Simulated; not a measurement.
## MnHO2: which magnetic order is lowest

Wanted: the moments of MnHO2 and the energy of each order that was tried.

Calculated with an electronic-structure code; PBE; plane-wave spin-polarised DFT, collinear, default PAW files, self-consistent single point.

In doubt: warnings of the run leave room for a lower electronic state (step 2), so energies may not be the lowest and differences between runs may mislead.

### 1. Set-up

The structure is orthorhombic, space group Pmn2_1 (No. 31). The conventional cell has a = 2.893 Å, b = 4.440 Å, c = 5.237 Å, α = 90.00°, β = 90.00°, γ = 90.00°. Mn has 6 O at 1.91 to 2.33 Å nearest. Nearest to H lie 1 O at 1.02 Å. O has 1 H at 1.02 Å and 3 Mn at 1.98 to 2.33 Å nearest. Nearest to O lie 1 H at 1.55 Å and 3 Mn at 1.91 to 2.16 Å. Farther neighbours and most contacts between anions are not listed.

### 2. Start 1: ferro ++

The first start has every moment pointing the same way.

The input, input.yaml:

```yaml
crystal:
  lattice:
    - [2.89297254, 0.0, 0.0]
    - [0.0, 4.4404790903, 0.0]
    - [0.0, 0.0, 5.2370976937]
  atoms:
    - { symbol: Mn, position: [0.5, 0.22746313, 0.51205833], spin: 4.5 }
    - { symbol: Mn, position: [0.0, 0.77253687, 0.01205833], spin: 4.5 }
    - { symbol: H, position: [0.5, 0.31085111, 0.0280094] }
    - { symbol: H, position: [0.0, 0.68914888, 0.5280094] }
    - { symbol: O, position: [0.5, 0.50373915, 0.13412394] }
    - { symbol: O, position: [0.5, 0.00760283, 0.87963403] }
    - { symbol: O, position: [0.0, 0.99239717, 0.37963403] }
    - { symbol: O, position: [0.0, 0.49626085, 0.63412394] }
magnetization:
  spin_polarized: true
kpoints:
  mp_grid: { grid: [8, 6, 4] }
hamiltonian:
  xc: pbe
scf:
  occupations: { method: fermi_dirac, width: 0.1 }
checkpoint:
  write: ground.run
  compress: false
  write_wavefunctions: false
  write_every: 100000
```

Started as:

```
> dft run input.yaml --threads 4 --pin off --max-ram 8192MiB --backend cpu --events-out ev --progress --plain --runs-dir out
```

Numbers of over 12 decimals in the logs are rounded to 6 here.

The log of the run:

```text
Engine: dft, aarch64-unknown-linux-gnu
Pseudopotentials: kind: paw
Pseudopotential: Mn, paw, valence charge 15, recommended cutoff 420 eV (normal), Mn.paw
Pseudopotential: H, paw, valence charge 1, recommended cutoff 420 eV (normal), H.paw
Pseudopotential: O, paw, valence charge 6, recommended cutoff 420 eV (normal), O.paw
Functional definition: PBE
  parameter kappa = 0.804
  parameter beta = 0.066725
  exchange = pbe_x(kappa = kappa, mu = beta*pi^2/3)
  correlation = pbe_c(beta = beta)
Crystal: 8 atoms, lattice volume = 67.277 Å³
Basis set: ecut = 420 eV, 1307 PW (Γ)
Bands: 41, of which v1, the nominal top of the filled ones, is band 28 counted from 1 (27 counted from 0)
Symmetry: 4 space group operations
Space group: Pmn21 (ITA 31), of the structure as read, at distance tolerance 4.1e-5 Å
Magnetic group: BNS 31.123 (UNI 221), of the structure as read, at distance tolerance 4.1e-5 Å
k-points: 60 of 192 (time reversal used)
Non-local potential: Mn, projectors of the file, l = 0: 3, l = 1: 2, l = 2: 3, l = 3: 1
Non-local potential: H, projectors of the file, l = 0: 2, l = 1: 1
Non-local potential: O, projectors of the file, l = 0: 2, l = 1: 2, l = 2: 1
PAW form: soft (Blöchl's): semilocal exchange-correlation on the pseudo side does not see the compensation charge
PAW one-centre angular grid: Mn, 590 points (default); XC on 64 Gauss nodes
PAW one-centre angular grid: H, 110 points (default); XC on 64 Gauss nodes
PAW one-centre angular grid: O, 110 points (default); XC on 64 Gauss nodes
Initial density: superposition of atomic densities (chi_scale 0.1, normalization cell, long waves kept (reshape's long-wave potential 0.02 eV rms))
Starting moments: Σ|m| = 9 μB on 2 of 8 sites
Initial wavefunctions: pseudopotential atomic-orbital guess
Functional: x = pbe(κ = 0.804, μ = 0.219515), c = pbe(β = 0.066725)
SCF iter   1: F=—  HF=-10101.887567 eV  |F-HF|=—  |Δ(HF+E_count)|=         —  Δρ=8.69e-2 (↑7.59e-2 ↓8.69e-2)  dr2=1.46e1  dr2_m=4.61e-1  M=7.786 μB ∫|m|=7.943 μB  β_m=0.30  ethr=3.10e-3  ⟨swp⟩=5.2  Hψ=16946  notcnv=0  defer=71
Mixer restart at iter 1: flushing history
preconditioner: auto → Kerker (q_TF=auto, 2.646 Å⁻¹)  [metal: Δε(μ)=0.024 eV  Ē_g=13.366 eV  σ=0.100 eV  W_gap=0.06  n_scr=20 (ndim 8)  ℏωp=28.6 eV  f_vac=0.000  D(μ)=1.54/eV (n_scr^D=8)]
spin=Collinear: Kerker preconditioning applied to the charge; magnetization (m = ρ↑ − ρ↓) channel mixes plain (no charge-response kernel on spin).
SCF iter   2: F=—  HF=-10101.096226 eV  |F-HF|=—  |Δ(HF+E_count)|=   7.91e-1  Δρ=4.55e-2 (↑3.92e-2 ↓4.55e-2)  dr2=4.10e0  dr2_m=2.82e-1  M=7.910 μB ∫|m|=8.028 μB  β_m=0.42  ethr=3.10e-3  ⟨swp⟩=2.6  Hψ=10512  notcnv=0  defer=384
SCF iter   3: F=—  HF=-10100.589913 eV  |F-HF|=—  |Δ(HF+E_count)|=   5.06e-1  Δρ=2.21e-2 (↑1.91e-2 ↓2.21e-2)  dr2=1.02e0  dr2_m=9.76e-2  M=7.918 μB ∫|m|=8.006 μB  β_m=0.62  ethr=3.10e-3  ⟨swp⟩=2.9  Hψ=9033  notcnv=0  defer=379
SCF iter   4: F=—  HF=-10100.332804 eV  |F-HF|=—  |Δ(HF+E_count)|=   2.57e-1  Δρ=8.69e-3 (↑8.69e-3 ↓7.03e-3)  dr2=1.49e-1  dr2_m=1.14e-3  M=7.937 μB ∫|m|=8.004 μB  β_m=0.71  ethr=1.82e-3  ⟨swp⟩=2.8  Hψ=9220  notcnv=0  defer=375
SCF iter   5: F=—  HF=-10100.362825 eV  |F-HF|=—  |Δ(HF+E_count)|=   3.00e-2  Δρ=4.90e-3 (↑3.83e-3 ↓4.90e-3)  dr2=3.91e-2  dr2_m=9.01e-4  M=7.941 μB ∫|m|=8.011 μB  β_m=0.84  ethr=2.67e-4  ⟨swp⟩=2.8  Hψ=8071  notcnv=0  defer=378
SCF iter   6: F=—  HF=-10100.374244 eV  |F-HF|=—  |Δ(HF+E_count)|=   1.14e-2  Δρ=2.24e-3 (↑2.24e-3 ↓2.13e-3)  dr2=1.24e-2  dr2_m=2.31e-4  M=7.942 μB ∫|m|=8.013 μB  β_m=0.79  ethr=6.98e-5  ⟨swp⟩=2.0  Hψ=8452  notcnv=0  defer=378
SCF iter   7: F=—  HF=-10100.374487 eV  |F-HF|=—  |Δ(HF+E_count)|=   2.43e-4  Δρ=1.06e-3 (↑1.06e-3 ↓6.38e-4)  dr2=1.70e-3  dr2_m=5.04e-5  M=7.941 μB ∫|m|=8.014 μB  β_m=0.90  ethr=2.21e-5  ⟨swp⟩=2.4  Hψ=7189  notcnv=0  defer=376
SCF iter   8: F=—  HF=-10100.375065 eV  |F-HF|=—  |Δ(HF+E_count)|=   5.78e-4  Δρ=2.84e-4 (↑2.20e-4 ↓2.84e-4)  dr2=1.34e-4  dr2_m=2.02e-5  M=7.940 μB ∫|m|=8.012 μB  β_m=0.95  ethr=3.04e-6  ⟨swp⟩=2.2  Hψ=7330  notcnv=0  defer=374
SCF iter   9: F=—  HF=-10100.375118 eV  |F-HF|=—  |Δ(HF+E_count)|=   5.30e-5  Δρ=7.28e-5 (↑6.08e-5 ↓7.28e-5)  dr2=1.92e-5  dr2_m=1.30e-7  M=7.940 μB ∫|m|=8.013 μB  β_m=0.97  ethr=2.39e-7  ⟨swp⟩=2.1  Hψ=6674  notcnv=0  defer=374
SCF iter  10: F=—  HF=-10100.375125 eV  |F-HF|=—  |Δ(HF+E_count)|=   6.64e-6  Δρ=4.40e-5 (↑3.92e-5 ↓4.40e-5)  dr2=4.54e-6  dr2_m=2.08e-8  M=7.940 μB ∫|m|=8.013 μB  β_m=0.95  ethr=3.43e-8  ⟨swp⟩=2.3  Hψ=7438  notcnv=0  defer=374
SCF iter  11: F=—  HF=-10100.375125 eV  |F-HF|=—  |Δ(HF+E_count)|=   4.77e-7  Δρ=2.35e-5 (↑2.35e-5 ↓2.05e-5)  dr2=1.17e-6  dr2_m=7.60e-9  M=7.940 μB ∫|m|=8.013 μB  β_m=0.89  ethr=8.10e-9  ⟨swp⟩=2.0  Hψ=7166  notcnv=0  defer=374
SCF iter  12: F=—  HF=-10100.375125 eV  |F-HF|=—  |Δ(HF+E_count)|=   2.27e-8  Δρ=4.16e-6 (↑4.16e-6 ↓3.93e-6)  dr2=7.60e-8  dr2_m=4.80e-10  M=7.940 μB ∫|m|=8.013 μB  β_m=0.95  ethr=2.08e-9  ⟨swp⟩=2.1  Hψ=6569  notcnv=0  defer=374
SCF iter  13: F=-10100.375125 eV  HF=-10100.375125 eV  |F-HF|=1.72e-9  |Δ(HF+E_count)|=   2.45e-8  Δρ=1.39e-6 (↑1.39e-6 ↓1.35e-6)  dr2=8.55e-9  dr2_m=1.35e-11  M=7.940 μB ∫|m|=8.013 μB  ethr=1.36e-10  ⟨swp⟩=1.0  Hψ=12128  notcnv=0
SCF 1 converged in 13 iterations: F = -10100.375125 eV  dr2 = 8.55e-9
  greatest PAW one-centre occupation: 1.002 electrons in one spin orbital (limit 2), on the Mn atom at site 1 (counted from 0), in its partial waves of l = 1
WARN: an SCF from antiferromagnetic starting moments (-4.50, 4.50, 0.00, 0.00, 0.00, 0.00, 0.00, 0.00 Bohr magnetons, atom by atom) was not made, by what the run has read of turns of its moments that order reads lower: the deck asks for what bars it, or types moments that do (magnetization.spin_polarized, in the input reference, names some of the keys), or the run goes by scf.lower_state_search: light, the default, which as a rule tries one only behind a close that has lost an order of both signs, or on which an open d or half-filled 4f shell of a PAW file has lost a moment that was set nearer to Hund's than to what is left; [rest of the remark cut]
SCF converged after 13 iterations
Magnetization: 7.9403 μB (31.9702 up, 24.0298 down)
Absolute magnetization: 8.0184 μB (∫|ρ↑−ρ↓|, with the PAW one-centre terms)
Spin contamination: 0.0660 ħ² per cell (⟨S²⟩ above its minimum at these occupations)
Per-site moments (μB) at R_I (Å): [(3.211029, 0.789463), (3.211029, 0.789463), (0.00553299, 0.421166), (0.00553299, 0.421166), (0.026152, 0.421166), (0.074789, 0.641310), (0.074789, 0.641310), (0.026152, 0.421166)]
Free energy (F): -10100.375125 eV
Harris-Foulkes:  -10100.375125 eV  (|F-HF|=1.72e-9)
Internal energy: -10100.342551 eV  (E = F + TS)
E sigma→0 (E₀):  -10100.358838 eV
Entropy (-TS):   -0.032575 eV (-4.072 meV/atom)
Fermi energy:    10.362601 eV
--- Per-component energies (eV) ---
  E_band       = -650.511830
  E_kinetic    = 1325.919486
  E_local      = -5863.455266  (includes V_loc(G=0)·N_el)
  E_nonlocal   = 686.956053
  E_hartree    = 2313.756467
  E_xc         = -536.936265
  E_vxc        = -686.189810  (∫ρ·V_xc dr)
  E_paw        = -3235.331415  (= ΣΔE_a)
  E_vpaw       = -741.260048  (= ΣTr[D̂ρ^β])
  E_aug_tail   = 0.007748  (compensation charges beyond the density's cutoff)
  E_ewald      = -4791.259360
  E_smearing   = -0.032575  (= −TS)
  E_closure    = -0.000000  (closes the sum)
  Σ components = -10100.375125   (vs F -10100.375125, Δ=0.00e0)
```

Run time: 8.6 s. Hardware: 4 threads of Arm Neoverse V2, shared host; peak memory 0.49 GiB; 33 s of CPU time.

Site moment by atom:

```tsv
atom	site moment (μB)
Mn1	3.21
Mn2	3.21
H3	0.01
H4	0.01
O5	0.03
O6	0.07
O7	0.07
O8	0.03
```

The run ends ferromagnetic, with moments up to 3.21 μB.

### 3. Start 2: antiferro q=(1/2,1/2,0) +−+−

Wavevectors q are in fractions of the reciprocal vectors of the first cell as typed.

Opposed moments come next.

The cell is doubled to 16 atoms to hold this order.

The input, input.yaml:

```yaml
crystal:
  lattice:
    - [5.78594508, 0.0, 0.0]
    - [2.89297254, 4.4404790903, 0.0]
    - [0.0, 0.0, 5.2370976937]
  atoms:
    - { symbol: Mn, position: [0.136268435, 0.22746313, 0.51205833], spin: 4.5 }
    - { symbol: Mn, position: [0.636268435, 0.22746313, 0.51205833], spin: -4.5 }
    - { symbol: Mn, position: [0.613731565, 0.77253687, 0.01205833], spin: 4.5 }
    - { symbol: Mn, position: [0.113731565, 0.77253687, 0.01205833], spin: -4.5 }
    - { symbol: H, position: [0.094574445, 0.31085111, 0.0280094] }
    - { symbol: H, position: [0.594574445, 0.31085111, 0.0280094] }
    - { symbol: H, position: [0.65542556, 0.68914888, 0.5280094] }
    - { symbol: H, position: [0.15542556, 0.68914888, 0.5280094] }
    - { symbol: O, position: [0.998130425, 0.50373915, 0.13412394] }
    - { symbol: O, position: [0.498130425, 0.50373915, 0.13412394] }
    - { symbol: O, position: [0.246198585, 0.00760283, 0.87963403] }
    - { symbol: O, position: [0.746198585, 0.00760283, 0.87963403] }
    - { symbol: O, position: [0.503801415, 0.99239717, 0.37963403] }
    - { symbol: O, position: [0.003801415, 0.99239717, 0.37963403] }
    - { symbol: O, position: [0.751869575, 0.49626085, 0.63412394] }
    - { symbol: O, position: [0.251869575, 0.49626085, 0.63412394] }
magnetization:
  spin_polarized: true
kpoints:
  mp_grid: { grid: [5, 5, 4] }
hamiltonian:
  xc: pbe
scf:
  occupations: { method: fermi_dirac, width: 0.1 }
checkpoint:
  write: ground.run
  compress: false
  write_wavefunctions: false
  write_every: 100000
```

The log of the run:

```text
[...]
Crystal: 16 atoms, lattice volume = 134.553 Å³
Basis set: ecut = 420 eV, 2635 PW (Γ)
Bands: 81, of which v1, the nominal top of the filled ones, is band 56 counted from 1 (55 counted from 0)
Symmetry: 2 space group operations
[...]
k-points: 39 of 100 (time reversal used)
[...]
Starting moments: Σ|m| = 18 μB on 4 of 16 sites
Starting magnetic order: antiferromagnet; a translation exchanges its spin sublattices: spin-degenerate at every k-point
[...]
SCF iter   1: F=—  HF=-20203.979723 eV  |F-HF|=—  |Δ(HF+E_count)|=         —  Δρ=8.59e-2 (↑8.59e-2 ↓8.59e-2)  dr2=3.11e1  dr2_m=1.43e0  M=0.000 μB ∫|m|=15.108 μB  β_m=0.30  ethr=3.10e-3  ⟨swp⟩=5.1  Hψ=10769  notcnv=0  defer=36
[...]
spin=Collinear: Resta preconditioning applied to the charge; magnetization (m = ρ↑ − ρ↓) channel mixes plain (no charge-response kernel on spin).
SCF iter   2: F=—  HF=-20202.247731 eV  |F-HF|=—  |Δ(HF+E_count)|=    1.73e0  Δρ=4.24e-2 (↑4.24e-2 ↓4.24e-2)  dr2=6.06e0  dr2_m=9.08e-1  M=0.000 μB ∫|m|=15.307 μB  β_m=0.39  ethr=3.10e-3  ⟨swp⟩=3.0  Hψ=6785  notcnv=0  defer=349
[...]
SCF iter  12: F=-20201.173845 eV  HF=-20201.173845 eV  |F-HF|=1.10e-8  |Δ(HF+E_count)|=   2.40e-8  Δρ=1.76e-6 (↑1.76e-6 ↓1.76e-6)  dr2=1.26e-8  dr2_m=1.90e-10  M=0.000 μB ∫|m|=15.152 μB  ethr=8.93e-11  ⟨swp⟩=1.0  Hψ=6474  notcnv=0
SCF 1 converged in 12 iterations: F = -20201.173845 eV  dr2 = 1.26e-8
[...]
SCF converged after 12 iterations
Magnetization: 0.0000 μB (56.0000 up, 56.0000 down)
Absolute magnetization: 15.1783 μB (∫|ρ↑−ρ↓|, with the PAW one-centre terms)
[...]
Per-site moments (μB) at R_I (Å): [(3.079190, 0.789463), (-3.079190, 0.789463), (3.079190, 0.789463), (-3.079190, 0.789463), (8.48411994993485e-6, 0.421166), (-8.484119949969921e-6, 0.421166), (8.48411994992241e-6, 0.421166), (-8.484119949992024e-6, 0.421166), (0.014722, 0.421166), (-0.014722, 0.421166), (0.033238, 0.641310), (-0.033238, 0.641310), (0.033238, 0.641310), (-0.033238, 0.641310), (0.014722, 0.421166), (-0.014722, 0.421166)]
Free energy (F): -20201.173845 eV
[...]
Internal energy: -20201.160804 eV  (E = F + TS)
E sigma→0 (E₀):  -20201.167324 eV
Entropy (-TS):   -0.013041 eV (-0.815 meV/atom)
Fermi energy:    10.058702 eV
[...]
```

It took 17 s on 4 threads; peak memory 0.85 GiB; 64 s of CPU time.

Site moment by atom:

```tsv
atom	site moment (μB)
Mn1	3.08
Mn2	-3.08
Mn3	3.08
Mn4	-3.08
H5	0.00
H6	0.00
H7	0.00
H8	0.00
O9	0.01
O10	-0.01
O11	0.03
O12	-0.03
O13	0.03
O14	-0.03
O15	0.01
O16	-0.01
```

The run ends antiferromagnetic, with moments up to 3.08 μB, 26.5 meV an atom below the first run in free energy.

### 4. Run 3 (antiferro +−)

The density is converged from the given moments; the state reached depends on that start.

input.yaml, the sections that differ from step 3:

```yaml
crystal:
  lattice:
    - [2.89297254, 0.0, 0.0]
    - [0.0, 4.4404790903, 0.0]
    - [0.0, 0.0, 5.2370976937]
  atoms:
    - { symbol: Mn, position: [0.5, 0.22746313, 0.51205833], spin: 4.5 }
    - { symbol: Mn, position: [0.0, 0.77253687, 0.01205833], spin: -4.5 }
    - { symbol: H, position: [0.5, 0.31085111, 0.0280094] }
    - { symbol: H, position: [0.0, 0.68914888, 0.5280094] }
    - { symbol: O, position: [0.5, 0.50373915, 0.13412394] }
    - { symbol: O, position: [0.5, 0.00760283, 0.87963403] }
    - { symbol: O, position: [0.0, 0.99239717, 0.37963403] }
    - { symbol: O, position: [0.0, 0.49626085, 0.63412394] }
kpoints:
  mp_grid: { grid: [8, 6, 4] }
# magnetization, hamiltonian, scf, checkpoint: as in step 3
```

The log of the run:

```text
[...]
Crystal: 8 atoms, lattice volume = 67.277 Å³
Basis set: ecut = 420 eV, 1307 PW (Γ)
Bands: 41, of which v1, the nominal top of the filled ones, is band 28 counted from 1 (27 counted from 0)
Symmetry: 2 space group operations
[...]
k-points: 70 of 192 (time reversal used)
[...]
Starting moments: Σ|m| = 9 μB on 2 of 8 sites
[...]
Per-site moments (μB) at R_I (Å): [(3.036769, 0.789463), (-3.036770, 0.789463), (-0.00468812, 0.421166), (0.00468809, 0.421166), (0.00732367, 0.421166), (0.000193279, 0.641310), (-0.000195658, 0.641310), (-0.00732436, 0.421166)]
Free energy (F): -10100.514333 eV
[...]
Internal energy: -10100.502723 eV  (E = F + TS)
E sigma→0 (E₀):  -10100.508528 eV
Entropy (-TS):   -0.011611 eV (-1.451 meV/atom)
Fermi energy:    9.956559 eV
[...]
[key lines of the parts left out:]
SCF converged after 14 iterations
Magnetization: -0.0000 μB (28.0000 up, 28.0000 down)
```

It took 11 s on 4 threads; peak memory 0.55 GiB.

Site moment by atom:

```tsv
atom	site moment (μB)
Mn1	3.04
Mn2	-3.04
H3	0.00
H4	0.00
O5	0.01
O6	0.00
O7	0.00
O8	-0.01
```

The run ends antiferromagnetic, with moments up to 3.04 μB, 17.4 meV an atom below the first run in free energy.

(Part 1 of 2 ends here.)

[Logs and program files are shortened in this print: banners, set-up blocks, solver, clock and traceback lines can be left out without a mark of their own.]

[Logs are printed without paths, hosts, clocks, repeated set-up lines and the standing remarks that a program may print on its own settings, such as how far it seeks lower states.]

[Hosts, paths, dates, database ids (printed as entryN), source tags and the programs' standing remarks are cut or masked in the printed files.]

[Where a cell is said to come from a database of computed structures, the database is the Materials Project.]
